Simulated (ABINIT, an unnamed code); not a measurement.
# SiC (Moissanite 3C): elastic constants by linear response

How stiff is SiC (Moissanite 3C), and how do its ions respond?

Program: ABINIT 10.8.3. Level of theory: DFT LDA, scalar-relativistic, plane waves, PseudoDojo norm-conserving pseudopotentials. Results are calculated unless marked as measured.

The experiments to compare with:

For SiC, 3C polytype (zincblende) (single crystals from silicon oxide and carbon black reaction at 2800 K, annealed in air), “On melting of silicon carbide under pressure” (2012, arxiv:1210.3244) quotes earlier work: lattice constant a (a of cubic 3C-SiC starting crystals) 4.357 Å [Starting-material characterisation; no method, uncertainty or temperature given].

For SiC, 3C (beta, cubic zinc blende) (literature average; scatter up to 0.2), “Infrared properties of SiC particles” (1999, arxiv:astro-ph/9903031) quotes earlier work: ε∞ (high-frequency dielectric constant) 6.49 [average of published experimental values; polytype label garbled in the row, 3C inferred …].

“Non-Destructive Mechanical Characterization of Sic Fibers by Raman Spectroscopy” (2007, arxiv:cond-mat/0701342) reports for SiC, beta-SiC (3C, zinc blende), by micro-Raman backscattering, 514.5 nm (near-stoichiometric polycrystalline SiC fibers (Hi-S, SA, Sylramic; C/Si below 1.1), cross sections, 300 K): Raman mode (TO at Gamma (degenerate TO1/TO2), approximate peak position) about 796 cm⁻¹ [polymer-derived SiC fibers with excess carbon and stacking disorder; satellite line near …].

“Optical properties of silicon carbide for astrophysical applications I. New laboratory infrared reflectance spectra and optical constants” (2008, arxiv:0803.1210) reports for SiC, 3C (zinc blende), by FTIR reflectance, classical dispersion analysis (high-purity CVD 3C-SiC wafer, 292 K): infrared mode (TO at Gamma) about 797.5 cm⁻¹ [TO position from reflectance band and dispersion fit; imperfect surface polish].

### Step 1. The structure

It takes space group F-43m (No. 216, cubic). The conventional cell has a = 4.326 Å, b = 4.326 Å, c = 4.326 Å, α = 90.00°, β = 90.00°, γ = 90.00°. Si has 4 C at 1.87 Å nearest. Nearest to C lie 4 Si at 1.87 Å. Farther neighbours are not listed.

### Step 2. Relaxing the cell and atoms

Frequencies change by per cents with a per cent of volume, so the structure is first brought to rest at this level of theory.

The starting cell comes from a relaxation made beforehand in the unnamed code (LDA, PseudoDojo NC).

Contents of relax.abi:

```
# relaxation
ionmov 2
optcell 2
dilatmx 1.08
ntime 40
tolmxf 1.0d-05
tolvrs 1.0d-14
prtwf 0
prtden 0
chksymtnons 0

# basis, mesh and filling
ecut 37.0
ecutsm 0.5
ngkpt 10 10 10
nshiftk 1
shiftk 0.0 0.0 0.0
istwfk *1
occopt 1
nband 4
nstep 100
diemac 9.0
prtebands 0
prtgsr 0

# cell and atoms
acell 3*1.0 Angstrom
rprim 
    0.0 2.162856994 2.162856994
    2.162856994 0.0 2.162856994
    2.162856994 2.162856994 0.0
ntypat 2
znucl 14 6
natom 2
typat 1 2
xred 
    0.0 0.0 0.0
    0.25 0.25 0.25
pp_dirpath "./pseudo"
pseudos "Si.upf, C.upf"
```

Run with:

```bash
OMP_NUM_THREADS=1 mpirun -n 8 abinit relax.abi > relax.log
```

Numbers of over 12 decimals in the logs are rounded to 6 here.

relax.abo, the main output file:

```text
[banners, grids, parts of the stress and lines that vanish by symmetry left out]
- input  file    -> relax.abi
- output file    -> relax.abo
- root for input  files -> relaxi
[...]
Symmetries : space group F-4 3 m (#216); Bravais cF (face-center cubic)
[...]
mpw =        1868          nfft =       46656          nkpt =          47
[...]
== DATASET  1 ==================================================================
[...]
cutoff_energies: {ecut:  37.0, pawecutdg:  -1.0, }
[...]
ETOT  1  -10.222166603789    -1.022E+01 1.450E-01 5.287E+02
 ETOT  2  -10.274128579354    -5.196E-02 1.663E-05 2.401E+02
 ETOT  3  -10.316561039878    -4.243E-02 6.685E-04 6.147E-01
 ETOT  4  -10.316659320799    -9.828E-05 1.367E-06 9.660E-03
 ETOT  5  -10.316660435943    -1.115E-06 2.030E-08 1.161E-04
[...]
At SCF step   11       vres2   =  6.20E-16 < tolvrs=  1.00E-14 =>converged.
[...]
sigma(1 1)=  3.03888723E-07  sigma(3 2)=  0.00000000E+00
  sigma(2 2)=  3.03888723E-07  sigma(3 1)=  0.00000000E+00
  sigma(3 3)=  3.03888723E-07  sigma(2 1)=  0.00000000E+00
[...]
convergence: {deltae: -1.421E-14, res2:  6.205E-16, residm:  1.168E-19, diffor: null, }
etotal    :  -1.03166605E+01
[...]
ETOT  1  -10.316660451111    -1.032E+01 1.808E-11 8.868E-06
[...]
ETOT  5  -10.316660452531     2.114E-13 1.668E-16 4.851E-13
 ETOT  6  -10.316660452531    -1.137E-13 1.315E-18 2.715E-15
 At SCF step    6       vres2   =  2.71E-15 < tolvrs=  1.00E-14 =>converged.
[...]
sigma(1 1)=  9.29050484E-08  sigma(3 2)=  0.00000000E+00
  sigma(2 2)=  9.29050484E-08  sigma(3 1)=  0.00000000E+00
  sigma(3 3)=  9.29050484E-08  sigma(2 1)=  0.00000000E+00
[...]
convergence: {deltae: -1.137E-13, res2:  2.715E-15, residm:  1.315E-18, diffor: null, }
etotal    :  -1.03166605E+01
[...]
At Broyd/MD step   2, gradients are converged :
[...]
sigma(1 1)=  9.29050484E-08  sigma(3 2)=  0.00000000E+00
  sigma(2 2)=  9.29050484E-08  sigma(3 1)=  0.00000000E+00
  sigma(3 3)=  9.29050484E-08  sigma(2 1)=  0.00000000E+00
[...]
- sigma(1 1)=  2.73336089E-03  sigma(3 2)=  0.00000000E+00
- sigma(2 2)=  2.73336089E-03  sigma(3 1)=  0.00000000E+00
- sigma(3 3)=  2.73336089E-03  sigma(2 1)=  0.00000000E+00
[...]
fcart     -0.0000000000E+00 -0.0000000000E+00 -0.0000000000E+00
           strten      9.2905048392E-08  9.2905048391E-08  9.2905048393E-08
================================================================================

[key lines of the parts left out:]
pressure_GPa:  -2.7334E-03
Total energy (etotal) [Ha]= -1.03166604525307E+01
```

The job ended after 4 s (8 MPI ranks of Arm Neoverse V2, shared host; 31 s of CPU time).

Little changed from the start: no atom moved by 0.005 Å and no cell edge by 0.1 %.

Numbers from this step:

```yaml
volume_per_atom: 10.12 Å³
pressure: -0.002733 GPa
```

### Step 3. Ground state

First-order wavefunctions inherit every error of the ground state, hence the very tight tolvrs. ecutsm smooths the kinetic energy at the cutoff, which the strain response needs since the basis changes with the cell.

Contents of gs.abi:

```
# ground state
tolvrs 1.0d-16
prtden 1
prtwf 1

# basis, mesh and filling
ecut 37.0
ecutsm 0.5
ngkpt 12 12 12
nshiftk 1
shiftk 0.0 0.0 0.0
istwfk *1
occopt 1
nband 4
nstep 100
diemac 9.0
prtebands 0
prtgsr 0

# cell and atoms
acell 3*1.0 Angstrom
rprim 
    0.0 2.162837277 2.162837277
    2.162837277 0.0 2.162837277
    2.162837277 2.162837277 0.0
ntypat 2
znucl 14 6
natom 2
typat 1 2
xred 
    0.0 0.0 0.0
    0.25 0.25 0.25
pp_dirpath "./pseudo"
pseudos "Si.upf, C.upf"
```

Run with:

```bash
OMP_NUM_THREADS=1 mpirun -n 8 abinit gs.abi > gs.log
```

gs.abo, the main output file:

```text
[banners, grids, parts of the stress and lines that vanish by symmetry left out]
- input  file    -> gs.abi
- output file    -> gs.abo
- root for input  files -> gsi
[...]
Symmetries : space group F-4 3 m (#216); Bravais cF (face-center cubic)
[...]
mpw =        1484          nfft =       32768          nkpt =          72
[...]
== DATASET  1 ==================================================================
[...]
cutoff_energies: {ecut:  37.0, pawecutdg:  -1.0, }
[...]
ETOT  1  -10.220758589188    -1.022E+01 2.228E-01 3.635E+02
 ETOT  2  -10.276531061793    -5.577E-02 3.927E-05 1.590E+02
 ETOT  3  -10.316539575106    -4.001E-02 6.468E-04 5.476E-01
 ETOT  4  -10.316664712477    -1.251E-04 1.430E-06 6.276E-03
 ETOT  5  -10.316665714622    -1.002E-06 1.693E-08 1.445E-04
[...]
ETOT 11  -10.316665744837     1.208E-13 6.865E-20 3.330E-16
 ETOT 12  -10.316665744837    -1.066E-14 1.479E-21 5.623E-18
 At SCF step   12       vres2   =  5.62E-18 < tolvrs=  1.00E-16 =>converged.
[...]
sigma(1 1)=  1.04995262E-07  sigma(3 2)=  0.00000000E+00
  sigma(2 2)=  1.04995262E-07  sigma(3 1)=  0.00000000E+00
  sigma(3 3)=  1.04995262E-07  sigma(2 1)=  0.00000000E+00
[...]
convergence: {deltae: -1.066E-14, res2:  5.623E-18, residm:  1.479E-21, diffor: null, }
etotal    :  -1.03166657E+01
[...]
sigma(1 1)=  1.04995262E-07  sigma(3 2)=  0.00000000E+00
  sigma(2 2)=  1.04995262E-07  sigma(3 1)=  0.00000000E+00
  sigma(3 3)=  1.04995262E-07  sigma(2 1)=  0.00000000E+00
[...]
- sigma(1 1)=  3.08906726E-03  sigma(3 2)=  0.00000000E+00
- sigma(2 2)=  3.08906726E-03  sigma(3 1)=  0.00000000E+00
- sigma(3 3)=  3.08906726E-03  sigma(2 1)=  0.00000000E+00
[...]
fcart     -0.0000000000E+00 -0.0000000000E+00 -0.0000000000E+00
           strten      1.0499526215E-07  1.0499526214E-07  1.0499526215E-07
================================================================================

[key lines of the parts left out:]
pressure_GPa:  -3.0891E-03
```

It took 2.9 s on 8 MPI ranks.

This step gave:

* pressure: -0.003089 GPa

The cell stands at -0.0031 GPa, close enough for phonons.

### Step 4. The gap at rest

Empty bands on the ground state's density check that the gap assumed so far is there in this cell.

Contents of gap.abi:

```
# empty bands on the ground state's density
iscf -2
getden_filepath "gso_DEN"
tolwfr 1.0d-12
nbdbuf 2
prtwf 0

# basis, mesh and filling
ecut 37.0
ecutsm 0.5
ngkpt 12 12 12
nshiftk 1
shiftk 0.0 0.0 0.0
istwfk *1
occopt 1
nband 8
nstep 100
diemac 9.0
prtebands 0
prtgsr 0

# cell and atoms
acell 3*1.0 Angstrom
rprim 
    0.0 2.162837277 2.162837277
    2.162837277 0.0 2.162837277
    2.162837277 2.162837277 0.0
ntypat 2
znucl 14 6
natom 2
typat 1 2
xred 
    0.0 0.0 0.0
    0.25 0.25 0.25
pp_dirpath "./pseudo"
pseudos "Si.upf, C.upf"
```

Run with:

```bash
OMP_NUM_THREADS=1 mpirun -n 8 abinit gap.abi > gap.log
```

gap.abo, the main output file:

```text
[banners, grids, parts of the stress and lines that vanish by symmetry left out]
- input  file    -> gap.abi
- output file    -> gap.abo
- root for input  files -> gapi
[...]
Symmetries : space group F-4 3 m (#216); Bravais cF (face-center cubic)
[...]
mpw =        1484          nfft =       32768          nkpt =          72
[...]
== DATASET  1 ==================================================================
[...]
cutoff_energies: {ecut:  37.0, pawecutdg:  -1.0, }
[...]
-outvars: echo values of variables after computation
            acell      1.8897261259E+00  1.8897261259E+00  1.8897261259E+00 Bohr
================================================================================
```

The job ended after 2.6 s (8 MPI ranks; 20 s of CPU time).

Numbers from this step:

```yaml
gap_on_the_k_mesh: 1.311 eV
```

In this cell the gap on the mesh is 1.3 eV, indirect (smallest direct 4.6 eV), so fixed occupations hold.

### Step 5. Zone-centre response

The derivative of the wavefunctions by k comes first, since the response to a field is built on it; then the field and the displacements that symmetry doesn't supply are solved at q = 0. Strain perturbations add the elastic and piezoelectric tensors.

It reads the wavefunctions written in step 3.

Contents of dfpt_gamma.abi:

```
ndtset 2

# common to the responses
getwfk_filepath "gso_WFK"
kptopt 2
nqpt 1
qpt 0.0 0.0 0.0
asr 0
chneut 0

# d/dk
rfelfd1 2
rfdir1 1 1 1
iscf1 -3
tolwfr1 1.0d-20

# displacements, field, strain
rfphon2 1
rfatpol2 1 2
rfdir2 1 1 1
rfelfd2 3
getddk2 1
rfstrs2 3
tolvrs2 1.0d-10
prtwf2 0

# basis, mesh and filling
ecut 37.0
ecutsm 0.5
ngkpt 12 12 12
nshiftk 1
shiftk 0.0 0.0 0.0
istwfk *1
occopt 1
nband 4
nstep 100
diemac 9.0
prtebands 0
prtgsr 0

# cell and atoms
acell 3*1.0 Angstrom
rprim 
    0.0 2.162837277 2.162837277
    2.162837277 0.0 2.162837277
    2.162837277 2.162837277 0.0
ntypat 2
znucl 14 6
natom 2
typat 1 2
xred 
    0.0 0.0 0.0
    0.25 0.25 0.25
pp_dirpath "./pseudo"
pseudos "Si.upf, C.upf"
```

Run with:

```bash
OMP_NUM_THREADS=1 mpirun -n 8 abinit dfpt_gamma.abi > dfpt_gamma.log
```

dfpt_gamma.abo, the main output file:

```text
[banners, grids, parts of the stress and lines that vanish by symmetry left out]
- input  file    -> dfpt_gamma.abi
- output file    -> dfpt_gamma.abo
- root for input  files -> dfpt_gammai
[...]
DATASET    1 : space group F-4 3 m (#216); Bravais cF (face-center cubic)
[...]
nfft =       32768          nkpt =         868
[...]
DATASET    2 : space group F-4 3 m (#216); Bravais cF (face-center cubic)
[...]
nfft =       32768          nkpt =         868
[...]
== DATASET  1 ==================================================================
[...]
cutoff_energies: {ecut:  37.0, pawecutdg:  -1.0, }
[...]
-  6.00000   4.00000  180309                  znucl, zion, pspdat
[...]
Perturbation : derivative vs k along direction   1
[...]
-ETOT  1  -14.003751755753     -1.400E+01 4.218E+01 0.000E+00
 ETOT  2  -14.048557708427     -4.481E-02 2.064E+00 0.000E+00
 ETOT  3  -14.048865164576     -3.075E-04 5.414E-04 0.000E+00
 ETOT  4  -14.048867945803     -2.781E-06 4.837E-06 0.000E+00
 ETOT  5  -14.048867974404     -2.860E-08 4.257E-09 0.000E+00
[...]
At SCF step   12   max residual=  9.98E-21 < tolwfr=  1.00E-20 =>converged.
[...]
Perturbation : derivative vs k along direction   2
[...]
-ETOT  1  -14.003761745147     -1.400E+01 4.218E+01 0.000E+00
[...]
At SCF step   12   max residual=  9.95E-21 < tolwfr=  1.00E-20 =>converged.
[...]
Perturbation : derivative vs k along direction   3
[...]
-ETOT  1  -14.003751752039     -1.400E+01 4.218E+01 0.000E+00
[...]
At SCF step   12   max residual=  9.98E-21 < tolwfr=  1.00E-20 =>converged.
[...]
1        1       1.9233274755   -0.0000000000
     1        2       0.9616637377   -0.0000000000
     1        3       0.9616637377    0.0000000000
     2        1       0.9616637377   -0.0000000000
     2        2       1.9233274755   -0.0000000000
     2        3       0.9616637378    0.0000000000
     3        1       0.9616637377    0.0000000000
     3        2       0.9616637378    0.0000000000
     3        3       1.9233274755    0.0000000000
[...]
== DATASET  2 ==================================================================
[...]
cutoff_energies: {ecut:  37.0, pawecutdg:  -1.0, }
[...]
Perturbation : displacement of atom   1   along direction   1
[...]
-ETOT  1   6.888031     -4.532E+01 4.270E-01 2.755E+02
[...]
At SCF step    8       vres2   =  6.35E-11 < tolvrs=  1.00E-10 =>converged.
[...]
Perturbation : displacement of atom   2   along direction   1
[...]
-ETOT  1   8.843838     -5.685E+02 1.619E+00 4.749E+03
[...]
At SCF step    9       vres2   =  5.65E-11 < tolvrs=  1.00E-10 =>converged.
[...]
Perturbation : homogeneous electric field along direction   1
[...]
-ETOT  1  -110.64428314750     -1.106E+02 5.204E+00 7.573E+03
[...]
At SCF step    9       vres2   =  3.87E-11 < tolvrs=  1.00E-10 =>converged.
[...]
-ETOT  1   2.305098     -8.155E+00 1.790E+02 1.103E+03
[...]
At SCF step    9       vres2   =  1.74E-11 < tolvrs=  1.00E-10 =>converged.
[...]
-ETOT  1   2.304991     -8.155E+00 1.790E+02 1.103E+03
[...]
-ETOT  1   2.304813     -8.155E+00 1.790E+02 1.103E+03
[...]
-ETOT  1   1.849448     -6.008E+00 6.422E+01 1.955E+03
[...]
-ETOT  1   1.849449     -6.008E+00 6.422E+01 1.955E+03
[...]
At SCF step    9       vres2   =  6.78E-13 < tolvrs=  1.00E-10 =>converged.
[...]
-ETOT  1   1.849465     -6.008E+00 6.422E+01 1.955E+03
[...]
ETOT  8   1.318929     -3.625E-12 8.702E-14 5.646E-10
 ETOT  9   1.318929     -3.091E-13 3.080E-15 6.248E-13
 At SCF step    9       vres2   =  6.25E-13 < tolvrs=  1.00E-10 =>converged.
[...]
Dielectric tensor, in cartesian coordinates,
[...]
1    4   1    4         6.8796733219        -0.0000000000
   1    4   2    4        -0.0000000000        -0.0000000000
   1    4   3    4        -0.0000000000        -0.0000000000
   2    4   1    4        -0.0000000000        -0.0000000000
   2    4   2    4         6.8796733219        -0.0000000000
   2    4   3    4        -0.0000000000        -0.0000000000
   3    4   1    4        -0.0000000000        -0.0000000000
   3    4   2    4        -0.0000000000        -0.0000000000
   3    4   3    4         6.8796733219        -0.0000000000
  Effective charges, in cartesian coordinates,
[...]
1    1   1    4         2.7218318806         0.0000000000
   2    1   1    4         0.0000000000         0.0000000000
   3    1   1    4        -0.0000000000         0.0000000000
   1    2   1    4        -2.7233588245         0.0000000000
   2    2   1    4        -0.0000000000         0.0000000000
[...]
Effective charges, in cartesian coordinates,
[...]
Rigid-atom elastic tensor , in cartesian coordinates,
[...]
Rigid-atom proper piezoelectric tensor, in cartesian coordinates,
[...]
2    4   2    6        -0.0158220810         0.0000000000
   2    4   3    6         0.0000000000         0.0000000000
   3    4   1    5         0.0000000000         0.0000000000
   3    4   2    5         0.0000000000         0.0000000000
   3    4   3    5        -0.0000000000         0.0000000000
   3    4   1    6         0.0000000000         0.0000000000
   3    4   2    6         0.0000000000         0.0000000000
   3    4   3    6        -0.0158220809         0.0000000000
  Phonon wavevector (reduced coordinates) :  0.00000  0.00000  0.00000
 Phonon energies in Hartree :
[...]
Phonon frequencies in cm-1    :
-  4.396431E-01  4.396432E-01  4.396435E-01  7.979960E+02  7.979960E+02
-  7.979960E+02
  Phonon at Gamma, with non-analyticity in the
[...]
Phonon energies in Hartree :
[...]
Phonon frequencies in cm-1    :
-  4.396431E-01  4.396432E-01  4.550202E-01  7.979960E+02  7.979960E+02
-  9.738070E+02
  Phonon at Gamma, with non-analyticity in the
[...]
Phonon energies in Hartree :
[...]
Phonon frequencies in cm-1    :
-  4.396431E-01  4.396435E-01  4.550199E-01  7.979960E+02  7.979960E+02
-  9.738070E+02
  Phonon at Gamma, with non-analyticity in the
[...]
Phonon energies in Hartree :
[...]
Phonon frequencies in cm-1    :
-  4.396432E-01  4.396435E-01  4.550198E-01  7.979960E+02  7.979960E+02
-  9.738070E+02
[...]
fcart2     0.0000000000E+00  0.0000000000E+00  0.0000000000E+00
           strten2     0.0000000000E+00  0.0000000000E+00  0.0000000000E+00
================================================================================
```

Wall time 82 s (8 MPI ranks); 11 min of CPU time.

Read from the output:

| Property | Result |
| --- | --- |
| miss of the charge sum rule | 0.001527 e |
| largest acoustic frequency at the zone centre before the sum rule | 0.44 cm⁻¹ |
| highest optical zone-centre mode (no LO-TO term) | 798 cm⁻¹ |
| lowest optical zone-centre mode | 798 cm⁻¹ |
| mean high-frequency dielectric constant | 6.880 |
| largest Born charge in size (third of the trace) | 2.723 e |

Born charge (rows field, columns displacement), before the sum rule (e), principal values of the symmetric part by kind of site:

| atom | atoms with these values | low | middle | high | mean |
| --- | --- | --- | --- | --- | --- |
| Si1 | 1 | 2.72 | 2.72 | 2.72 | 2.72 |
| C2 | 1 | -2.72 | -2.72 | -2.72 | -2.72 |

In full for C2:

```
-2.72  0.00  0.00
 0.00 -2.72  0.00
 0.00  0.00 -2.72
```

High-frequency dielectric tensor:

```
6.88 0.00 0.00
0.00 6.88 0.00
0.00 0.00 6.88
```

The acoustic modes at Γ come out as far as 0.4 cm⁻¹ from zero, where they should vanish, a small numerical error; the Born charges miss their sum rule by 0.0015 e, which is good.

[end of part 1 of 3]

[Host names and launcher messages were left out of these logs when they were recorded.]

[Logs are printed without paths, hosts, clocks, repeated set-up lines and the standing remarks that a program may print on its own settings, such as how far it seeks lower states.]

[Hosts, paths, dates, database ids (printed as entryN), source tags and the programs' standing remarks are cut or masked in the printed files.]
